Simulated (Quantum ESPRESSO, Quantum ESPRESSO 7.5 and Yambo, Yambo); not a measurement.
# Mg2Si (Fm-3m): G0W0 on several meshes in Yambo

Aim: the GW shift of Mg2Si (Fm-3m) against the k mesh.

Calculated with Quantum ESPRESSO 7.5 and Yambo 5.3.0; PBE and many-body steps on it, plane waves.

### 1. Set-up

The structure is cubic, space group Fm-3m (No. 225). Conventional cell: a = 6.350 Å, b = 6.350 Å, c = 6.350 Å, α = 90.00°, β = 90.00°, γ = 90.00°. Nearest to Mg lie 4 Si at 2.75 Å. Si has 8 Mg at 2.75 Å nearest. Farther neighbours are not listed.

Structure file:

```cif
data_structure
_symmetry_space_group_name_H-M 'Fm-3m'
_symmetry_Int_Tables_number 225
_cell_length_a 6.3500
_cell_length_b 6.3500
_cell_length_c 6.3500
_cell_angle_alpha 90.000
_cell_angle_beta 90.000
_cell_angle_gamma 90.000
_cell_volume 256.05
loop_
_atom_site_label
_atom_site_type_symbol
_atom_site_symmetry_multiplicity
_atom_site_Wyckoff_symbol
_atom_site_fract_x
_atom_site_fract_y
_atom_site_fract_z
_atom_site_occupancy
Mg1 Mg 8 c 0.25000 0.75000 0.75000 1
Si1 Si 4 a 0.00000 0.00000 0.00000 1
```

The cell and positions come from the Crystallography Open Database and are kept as given unless a step says otherwise.

### 2. Empty states on the mesh, 2×2×2 mesh, 116 bands

This step: Quantum ESPRESSO 7.5; DFT, PBE, plane waves, norm-conserving pseudopotentials.

The sums over transitions need many empty states on a uniform mesh; this step solves for them.

Input file pw.in:

```
&control
  calculation = 'nscf'
  prefix = 'x'
  outdir = 'o'
  pseudo_dir = 'pseudo'
/
&system
  ibrav = 0
  nat = 3
  ntyp = 2
  ecutwfc = 76.0
  nbnd = 116
  force_symmorphic = .true.
/
&electrons
  conv_thr = 1e-9
  electron_maxstep = 80
  diago_full_acc = .true.
  diago_thr_init = 5e-6
/
ATOMIC_SPECIES
  Mg 24.305 Mg.upf
  Si 28.085 Si.upf
CELL_PARAMETERS angstrom
  -0.0000000000 3.1750000000 3.1750000000
  3.1750000000 -0.0000000000 3.1750000000
  3.1750000000 3.1750000000 -0.0000000000
ATOMIC_POSITIONS crystal
  Mg 0.2500000000 0.2500000000 0.2500000000
  Mg 0.7500000000 0.7500000000 0.7500000000
  Si 0.0000000000 0.0000000000 0.0000000000
K_POINTS automatic
  2 2 2 0 0 0
```

Command:

```
OMP_NUM_THREADS=1 mpirun -n 4 pw.x -nk 4 -in pw.in > pw.out
```

The log of the run:

```text
Program PWSCF v.7.5 starts

     This program is part of the open-source Quantum ESPRESSO suite
     for quantum simulation of materials; please cite
         "P. Giannozzi et al., J. Phys.:Condens. Matter 21 395502 (2009);
         "P. Giannozzi et al., J. Phys.:Condens. Matter 29 465901 (2017);
         "P. Giannozzi et al., J. Chem. Phys. 152 154105 (2020);
     in publications or presentations arising from this work. More details at

     Atomic positions and unit cell read from directory:
     o/x.save/

     Message from routine setup:
[...]
75.2699  75.2700  76.6555  76.9023

          k =-0.7071 0.0000 0.0000 (  4824 PWs)   bands (ev):

[...]
53.4786  55.8425  56.0510  56.0510  56.1361  56.5146  56.5146  56.6047
     [... 3 further rows ...]
    71.8785  73.2593  73.2593  73.3059  73.3059  74.3978  74.3978  74.4177
    74.8503  75.3548  75.7292  76.0918

     highest occupied, lowest unoccupied level (ev):     5.8639    6.0666

     XML data file, pseudopotentials, collected wavefunctions

=------------------------------------------------------------------------------=
   JOB DONE.
=------------------------------------------------------------------------------=
```

The job ended after 5.3 s (4 MPI ranks of Arm Neoverse V1, shared host; peak memory 0.33 GiB).

This step gave:

```yaml
gap: 0.2027 eV
k_of_the_valence_top: 0, 0, 0
k_of_the_conduction_bottom: 0, -0.5, -0.5
least_direct_gap: 1.861 eV
k_points_computed: 3
lowest_point_of_the_top_converged_band_above_the_valence_top: 67.5471 eV
```

On this mesh the gap is 0.203 eV.

The density comes from a self-consistent run that is not shown.

### 3. Conversion and set-up

This step: Yambo 5.3.0; conversion and set-up on PBE, plane waves, norm-conserving pseudopotentials.

The states are converted to the many-body program's format and the q mesh is built.

Command:

```
(cd o/x.save; p2y > p2y.log; mv SAVE ../..); yambo > setup.log
```

The log of the run:

```text
 Yambo, version 5.3.0

 [02] CORE Variables Setup
 =========================

  [02.01] Unit cells
  ==================

  Cell kind             :  FCC
  Atoms in the cell     :  Mg  Si
  number of Mg atoms    :  2
  number of Si atoms    :  1

  List of atomic masses
  Mass of Mg    :  24.30500
  Mass of Si    :  28.08500

  List of atomic coordinates    : [cc]
  Mg1       :  2.999940  2.999940  2.999940  order 1
  Mg2       :  8.999821  8.999821  8.999821  order 2
  Si1       :  0.000000  0.000000  0.000000  order 3

[...]
0.000000  0.000000  0.000000  0.000000  0.000000  0.000000  0.000000  0.000000

 [03] Transferred momenta grid and indexing
 ==========================================

 IBZ Q-points                                      :  3
 BZ  Q-points                                      :   8

 K/Q-points units:
 rlu = crystal or reduced units; cc = cartesian coordinates; iku = interal k-units

 Q [1]          [rlu]:  0.000000  0.000000  0.000000
 Q [2]          [rlu]:  0.10906E-16  0.10906E-16 -0.50000
 Q [3]          [rlu]: -0.14976E-16 -0.50000     -0.50000

  [03.01] X indexes
  =================

   [03.01.01] Sigma indexes
   ========================

 [06] Game Over & Game summary
```

### 4. 2×2×2

Now the one-shot GW correction: screening in the RPA, then the self-energy of the levels asked for.

This step: G0W0 on PBE, plane waves, norm-conserving pseudopotentials.

Input file gw13.in:

```
HF_and_locXC
gw0
dyson
ppa
em1d
rim_cut
RandQpts= 1000000
RandGvec= 1 RL
EXXRLvcs= 76 Ry
VXCRLvcs= 304 Ry
Chimod= "HARTREE"
% BndsRnXp
 1 | 116 |
%
NGsBlkXp= 12 Ry
% LongDrXp
 1 | 1 | 1 |
%
% GbndRnge
 1 | 116 |
%
DysSolver= "n"
ExtendOut
PPAPntXp= 27.21138 eV
% QPkrange
 1 | 1 | 11 | 14 |
 3 | 3 | 11 | 14 |
%
```

Command:

```
OMP_NUM_THREADS=1 mpirun -n 4 yambo -F gw13.in -J gw13 -C gw13 > gw13.log
```

The log of the run:

```text
 Yambo, version 5.3.0

 [02] CORE Variables Setup
 =========================

  [... cell, symmetries and grids as in the set-up ...]

  [02.05] Energies & Occupations
  ==============================

  [X] === General ===
  [X] Electronic Temperature                        :  0.000000  0.000000 [eV K]
  [X] Bosonic    Temperature                        :  0.000000  0.000000 [eV K]
  [X] Finite Temperature mode                       : no
  [X] El. density                                   :  0.37493E+24 [cm-3]
  [X] Fermi Level                                   :  5.863858 [eV]

  [X] === Gaps and Widths ===
  [X] Conduction Band Min                           :  0.202745 [eV]
  [X] Valence Band Max                              :  0.000000 [eV]
  [X] Filled Bands                                  :  12
  [X] Empty Bands                                   :   13  116
  [X] Direct Gap                                    :  1.861212 [eV]
  [X] Direct Gap localized at k                     :  1
  [X] Indirect Gap                                  :  0.202745 [eV]
  [X] Indirect Gap between kpts                     :  1  3
  [X] Last valence band width                       :  1.947426 [eV]
  [X] 1st conduction band width                     :  1.658467 [eV]

 [03] Transferred momenta grid and indexing
 ==========================================

 IBZ Q-points                                      :  3
 BZ  Q-points                                      :   8

 K/Q-points units:
 rlu = crystal or reduced units; cc = cartesian coordinates; iku = interal k-units

 Q [1]          [rlu]:  0.000000  0.000000  0.000000
 Q [2]          [rlu]:  0.10906E-16  0.10906E-16 -0.50000
 Q [3]          [rlu]: -0.14976E-16 -0.50000     -0.50000

 [04] Coloumb potential Random Integration (RIM)
 ===============================================

  [04.01] RIM initialization
  ==========================

  * Diagonal components only detected *

  8 x (sBL volume)        :  0.574225 [a.u.]
  sBZ random points       :  1000000
  Points outside the sBZ  :   7996195
  RL volume               :  0.574225 [a.u.]
  Integrated volume       :  0.574498 [a.u.]

  [04.02] RIM integrals
  =====================

  Gamma point sphere radius             :  0.150769 [a.u.]
  Points outside the sphere             :   799659
  [Int_sBZ(q=0) 1/q^2]*(Vol_sBZ)^(-1/3) =:  7.764404
                                 should be <:  7.795600

  Summary of Coulomb integrals for non-metallic bands |Q|[au] RIM/Bare

  Q [1] 0.100000E-4 0.995998 * Q [2] 0.453459 1.063913
  Q [3] 0.523609 1.063520

 [05] Dipoles
 ============

  [05.01] Setup: observables and procedures
  =========================================

 [06] Dynamic Dielectric Matrix (PPA)
 ====================================

 [WR./gw13//ndb.pp]--------------------------------------------------------------
  Brillouin Zone Q/K grids (IBZ/BZ)                :   3   8   3   8
  RL vectors                                       :   5769 [WF]
  Coulomb cutoff potential                         : none
  Electronic Temperature                           :  0.000000 [K]
  Bosonic    Temperature                           :  0.000000 [K]
  PPA    diel. fun.  energies                      : Perdew, Burke & Ernzerhof(X)+Perdew, Burke & Ernzerhof(C)
  wavefunctions                                    : Perdew, Burke & Ernzerhof(X)+Perdew, Burke & Ernzerhof(C)
  Global Gauge                                     : length
  X matrix size                                    :   331
  X band range                                     :    1  116
  X e/h energy range                               : -1.000000 -1.000000 [eV]
  X Time ordering                                  : R
  X Hxc Kernel                                     : HARTREE
  X Drude frequency                                :  0.000000  0.000000
  X poles                                          :  100.0000 [o/o]
  RL vectors in the sum                            :   5769
  [r,Vnl] included                                 : yes
  Field direction                                  :  0.577350E-5  0.577350E-5  0.577350E-5
  BZ energy Double Grid                            : no
  BZ energy DbGd points                            : 0
  BZ Q point size factor                           : -1.000000
  X Optical Averaged directions                    : none

 [07] Local Exchange-Correlation + Non-Local Fock
 ================================================

 [VXC] Plane waves :   38781
 [EXS] Plane waves :   4957

 QP @ state[ 1 ] K range:  1  1
 QP @ state[ 1 ] b range:  11  14
 QP @ state[ 2 ] K range:  3  3
 QP @ state[ 2 ] b range:  11  14

 [xc] Functional : Perdew, Burke & Ernzerhof(X)+Perdew, Burke & Ernzerhof(C)
 [xc] LIBXC used to calculate xc functional
  PP Number of Atomic Species                      :  2
  NLCC RL compoments                               :   38781
  PP Number of Atomic Species                      :  2
  NLCC RL compoments                               :   38781

 [xc] E_xc :  -17.09900 [Ha]
      E_xc :  -34.19800 [Ry]

  Local XC kind (lXC) : Perdew, Burke & Ernzerhof(X)+Perdew, Burke & Ernzerhof(C)
  Non-Local XC kind (nlXC) : Hartree-Fock

  Corrections @ K [1] :  [eV]
 <11|nlXC|11> = -12.03116  0.89408E-17 <11|lXC|11> = -10.20671 -0.18882E-15
 <12|nlXC|12> = -12.03116 -0.11563E-16 <12|lXC|12> = -10.20671  0.18882E-15
 <13|nlXC|13> = -4.373050  0.59969E-17 <13|lXC|13> = -9.132030  0.28323E-15
 <14|nlXC|14> = -4.894777  0.67441E-17 <14|lXC|14> = -9.437426 -0.70866E-22

  Corrections @ K [3] :  [eV]
 <11|nlXC|11> = -11.95448 -0.15059E-16 <11|lXC|11> = -9.815041  0.59006E-17
 <12|nlXC|12> = -11.95448  0.27962E-17 <12|lXC|12> = -9.815042  0.35403E-16
 <13|nlXC|13> = -3.646065 -0.14549E-17 <13|lXC|13> = -7.504795  0.20652E-16
 <14|nlXC|14> = -5.142637 -0.15489E-17 <14|lXC|14> = -9.349027 -0.12346E-22

  [07.01] Hartree-Fock occupations report
  =======================================

  [Hartree-Fock] === General ===
  [Hartree-Fock] Electronic Temperature             :  0.000000  0.000000 [eV K]
  [Hartree-Fock] Bosonic    Temperature             :  0.000000  0.000000 [eV K]
  [Hartree-Fock] Finite Temperature mode            : no
  [Hartree-Fock] El. density                        :  0.37493E+24 [cm-3]
  [Hartree-Fock] Fermi Level                        :  5.863858 [eV]

  [Hartree-Fock] === Gaps and Widths ===
  [Hartree-Fock] Conduction Band Min                :  1.253390 [eV]
  [Hartree-Fock] Valence Band Max                   : -0.703241 [eV]
  [Hartree-Fock] Filled Bands                       :  12
  [Hartree-Fock] Empty Bands                        :   13  116
  [Hartree-Fock] Direct Gap                         :  1.956631 [eV]
  [Hartree-Fock] Direct Gap localized at k          :  2
  [Hartree-Fock] Indirect Gap                       :  1.956631 [eV]
  [Hartree-Fock] Indirect Gap between kpts          :  2  2
  [Hartree-Fock] Last valence band width            :  3.383623 [eV]
  [Hartree-Fock] 1st conduction band width          :  5.366801 [eV]

 [08] Dyson equation: Newton solver
 ==================================

  [08.01] G0W0 (W PPA)
  ====================

  [  GW  ] Bands range     :    1  116
  [GW/PPA] G damping       :  0.100000 [eV]

  QP @ state[ 1 ] K range:  1  1
  QP @ state[ 1 ] b range:  11  14
  QP @ state[ 2 ] K range:  3  3
  QP @ state[ 2 ] b range:  11  14

   Sc/G bands                                       :    1  116
   Sc/G damping                                     :  0.100000 ev
   Sc bands terminator                              : no
   Sx RL components                                 :   4957

   QP @ state[ 1 ] K range                          :  1  1
   QP @ state[ 1 ] b range                          :  11  14
   QP @ state[ 2 ] K range                          :  3  3
   QP @ state[ 2 ] b range                          :  11  14
   GF energies kind                                 : Perdew, Burke & Ernzerhof(X)+Perdew, Burke & Ernzerhof(C)
   GF WF`s kind                                     : Perdew, Burke & Ernzerhof(X)+Perdew, Burke & Ernzerhof(C)
   Xs energies kind                                 : Perdew, Burke & Ernzerhof(X)+Perdew, Burke & Ernzerhof(C)
   Xs WF`s kind                                     : Perdew, Burke & Ernzerhof(X)+Perdew, Burke & Ernzerhof(C)

 [11] Game Over & Game summary
```

Numbers from this step:

```yaml
g0w0_gap_on_the_points_computed: 0.7308 eV
starting_gap_on_the_mesh: 0.2027 eV
k_of_the_valence_top: 0, 0, 0
k_of_the_conduction_bottom: 0, -0.5, -0.5
least_direct_g0w0_gap_on_the_computed_points: 2.457 eV
z_at_the_valence_top: 0.7749
z_at_the_conduction_bottom: 0.8006
```

The gap on the mesh goes from 0.20 eV to 0.73 eV, a correction of +0.53 eV.

### 5. Empty states on the mesh, 6×6×6 mesh, 116 bands

This step: Quantum ESPRESSO 7.5; DFT, PBE, plane waves, norm-conserving pseudopotentials.

pw.in, as its differences from that of step 2:

```diff
@@ -32,2 +32,2 @@
 K_POINTS automatic
-  2 2 2 0 0 0
+  6 6 6 0 0 0
```

Command:

```
OMP_NUM_THREADS=1 mpirun -n 4 pw.x -nk 4 -in pw.in > pw.out
```

The log of the run:

```text
[banner, memory and clock lines left out]
Program PWSCF v.7.5 starts

     Atomic positions and unit cell read from directory:
     o/x.save/

     Message from routine setup:
     using ibrav=0 with symmetry is DISCOURAGED, use correct ibrav instead

     G-vector sticks info

     bravais-lattice index     =            0
     lattice parameter (alat)  =       8.4851  a.u.
     unit-cell volume          =     431.9742 (a.u.)^3
     number of atoms/cell      =            3
     number of atomic types    =            2
     number of electrons       =        24.00
[...]
[... 3 further rows ...]
[...]
74.1633  74.1633  75.1221  75.1221

          k = 0.2357 0.2357-0.2357 (  4813 PWs)   bands (ev):

[...]
52.5725  54.0079  54.0079  54.0136  56.0772  57.4203  57.4203  58.2720
     [... 3 further rows ...]
    70.8652  73.0366  73.0366  73.0427  75.1284  75.1284  75.3471  75.6571
    75.6571  76.2343  76.3870  76.6232

          k =-0.3536-0.3536 0.3536 (  4850 PWs)   bands (ev):

     [... further k-points ...]

     highest occupied, lowest unoccupied level (ev):     5.8639    6.0666

     XML data file, pseudopotentials, collected wavefunctions
```

It took 18 s on 4 MPI ranks; peak memory 0.38 GiB; 73 s of CPU time.

This step gave:

| Item | Value |
| --- | --- |
| gap | 0.2027 eV |
| k of the valence top | 0, 0, 0 |
| k of the conduction bottom | 0, -0.5, -0.5 |
| least direct gap | 1.861 eV |
| k points computed | 16 |
| lowest point of the top converged band, above the valence top | 67.5471 eV |

On this mesh the gap is 0.203 eV.

[end of part 1 of 2]

[Paths, hosts, dates, memory and timing lines, banners, echoed tables and standing remarks are left out of the program output.]

[Logs are printed without paths, hosts, clocks, repeated set-up lines and the standing remarks that a program may print on its own settings, such as how far it seeks lower states.]

[Runs of the session that timed out or met a known fault of the program may be left out.]

[Hosts, paths, dates, database ids (printed as entryN), source tags and the programs' standing remarks are cut or masked in the printed files.]
